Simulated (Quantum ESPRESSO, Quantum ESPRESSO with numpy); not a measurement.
## CdBr2: |S| of electrons against n = N_ionised, fitted and tested on a withheld row

The database entry behind the starting cell has ideal inner coordinates that were not refined, so it need not match the best structure at ambient conditions.

System: CdBr2, 1 Cd and 2 Br in the cell, space group R-3m. Cell as run: a = 6.501, b = 6.501, c = 6.501 Å, angles 35.1, 35.1, 35.1°, 3 atoms. From the study “CdBr2: polar coupling, polarons and model mobilities”.

Method: DFT LDA, scalar-relativistic, plane waves, GBRV ultrasoft pseudopotentials (Quantum ESPRESSO 7.5). Settings shared by all rows: cutoff 40 Ry, fixed occupations. The continuum model cannot tell whether a carrier traps itself on a few atoms, as holes do in many halides and oxides. Two models stand side by side: the polaron model dresses the carrier and counts polar modes alone, while the relaxation-time model keeps the bare mass and adds acoustic and impurity scattering, so their mobilities need not agree. Hellwarth's formula also reads low where kT is well under the phonon energy, by about 3kT/2ħω. These are closed-form models on parabolic, isotropic bands, good for trends.

Parabolic valleys; elastic rates added, polar scattering with in-scattering (Rode's ladder).

Results; the value marked ? is withheld:

```csv
n = N_ionised (cm⁻³),|S| of electrons (μV/K)
1.000e15,899
1.000e16,702
1.000e17,?
1.000e18,325
1.000e19,151
1.000e20,43
```

**Question.** Choose a law, fit it, and give the withheld |S| of electrons (n = N_ionised = 1.000e17 cm⁻³).

**Law.** For a non-degenerate semiconductor the Seebeck coefficient moves by (k/e) ln 10 = 198 μV/K for each decade of carriers, a straight line in log10 n. Only rows with |S| over 200 μV/K (a picked bound, near the onset of degeneracy) and past any maximum of |S| are used. In symbols, S = c0 + c1 log10 n, with |S| of electrons in μV/K.

**Fit.** Least squares on 3 rows: the means are 16.3333 for log10 n and 642 for the value; the sums about the means are Sxx = 4.66667 and Sxy = -891. So c1 = Sxy/Sxx = -190.93 and c0 = 642 − c1 × 16.3333 = 3760.5.

```csv
n = N_ionised (cm⁻³),log10 n,computed,fit,computed − fit
1.000e15,15,899,896.5,2.5
1.000e16,16,702,705.6,-3.6
1.000e18,18,325,323.8,1.2
```

The slope is -191 μV/K a decade, 96 % of the non-degenerate 198.

**Prediction.** At n = N_ionised = 1.000e17 cm⁻³, log10 n = 17, so the law predicts 514.7 μV/K. The computed value is 510 μV/K, 4.7 below the prediction (0.9 % of it). The row lies between fitted rows, so this is an interpolation.

Measured cost of this study's runs, whether or not they are used above (LDA, CdBr2, 3 atoms, cutoff 40 Ry), on shared hosts:

| program | run | k-mesh | dense mesh | hardware | runs | wall time |
| --- | --- | --- | --- | --- | --- | --- |
| Quantum ESPRESSO's pw.x | SCF | 6×6×6 | – | 4 MPI ranks of Intel Xeon Platinum 8488C (Sapphire Rapids) | 2 | 12 to 13 s each |
| Quantum ESPRESSO's pw.x | cell relaxation | 6×6×6 | – | 4 MPI ranks of Intel Xeon Platinum 8488C (Sapphire Rapids) | 1 | 2.5 min |
| Quantum ESPRESSO's pw.x | states at fixed density | 12×12×12 | 12×12×12 | 4 MPI ranks of Intel Xeon Platinum 8488C (Sapphire Rapids) | 1 | 51 s |
| Quantum ESPRESSO's pw.x | bands at fixed density | – | – | 4 MPI ranks of Intel Xeon Platinum 8488C (Sapphire Rapids) | 10 | 3.5 to 56 s each |
| Quantum ESPRESSO's pw.x | relaxation of atoms | 6×6×6 | – | 4 MPI ranks of Intel Xeon Platinum 8488C (Sapphire Rapids) | 6 | 38 s to 1.7 min each |
| Quantum ESPRESSO's ph.x | phonons by linear response | 6×6×6 | – | 4 MPI ranks of Intel Xeon Platinum 8488C (Sapphire Rapids) | 1 | 4.7 min |
| Quantum ESPRESSO's dynmat.x | zone-centre modes, IR and Raman | 6×6×6 | – | 1 thread of Intel Xeon Platinum 8488C (Sapphire Rapids) | 3 | 0.66 to 0.67 s each |

Each time is that of one step. Some steps read the files of earlier runs, which need not all be listed here.

[Launcher and loader lines and one remark on files are left out of these logs.]

[Logs are printed without paths, hosts, clocks, repeated set-up lines and the standing remarks that a program may print on its own settings, such as how far it seeks lower states.]

[Hosts, paths, dates, database ids (printed as entryN), source tags and the programs' standing remarks are cut or masked in the printed files.]
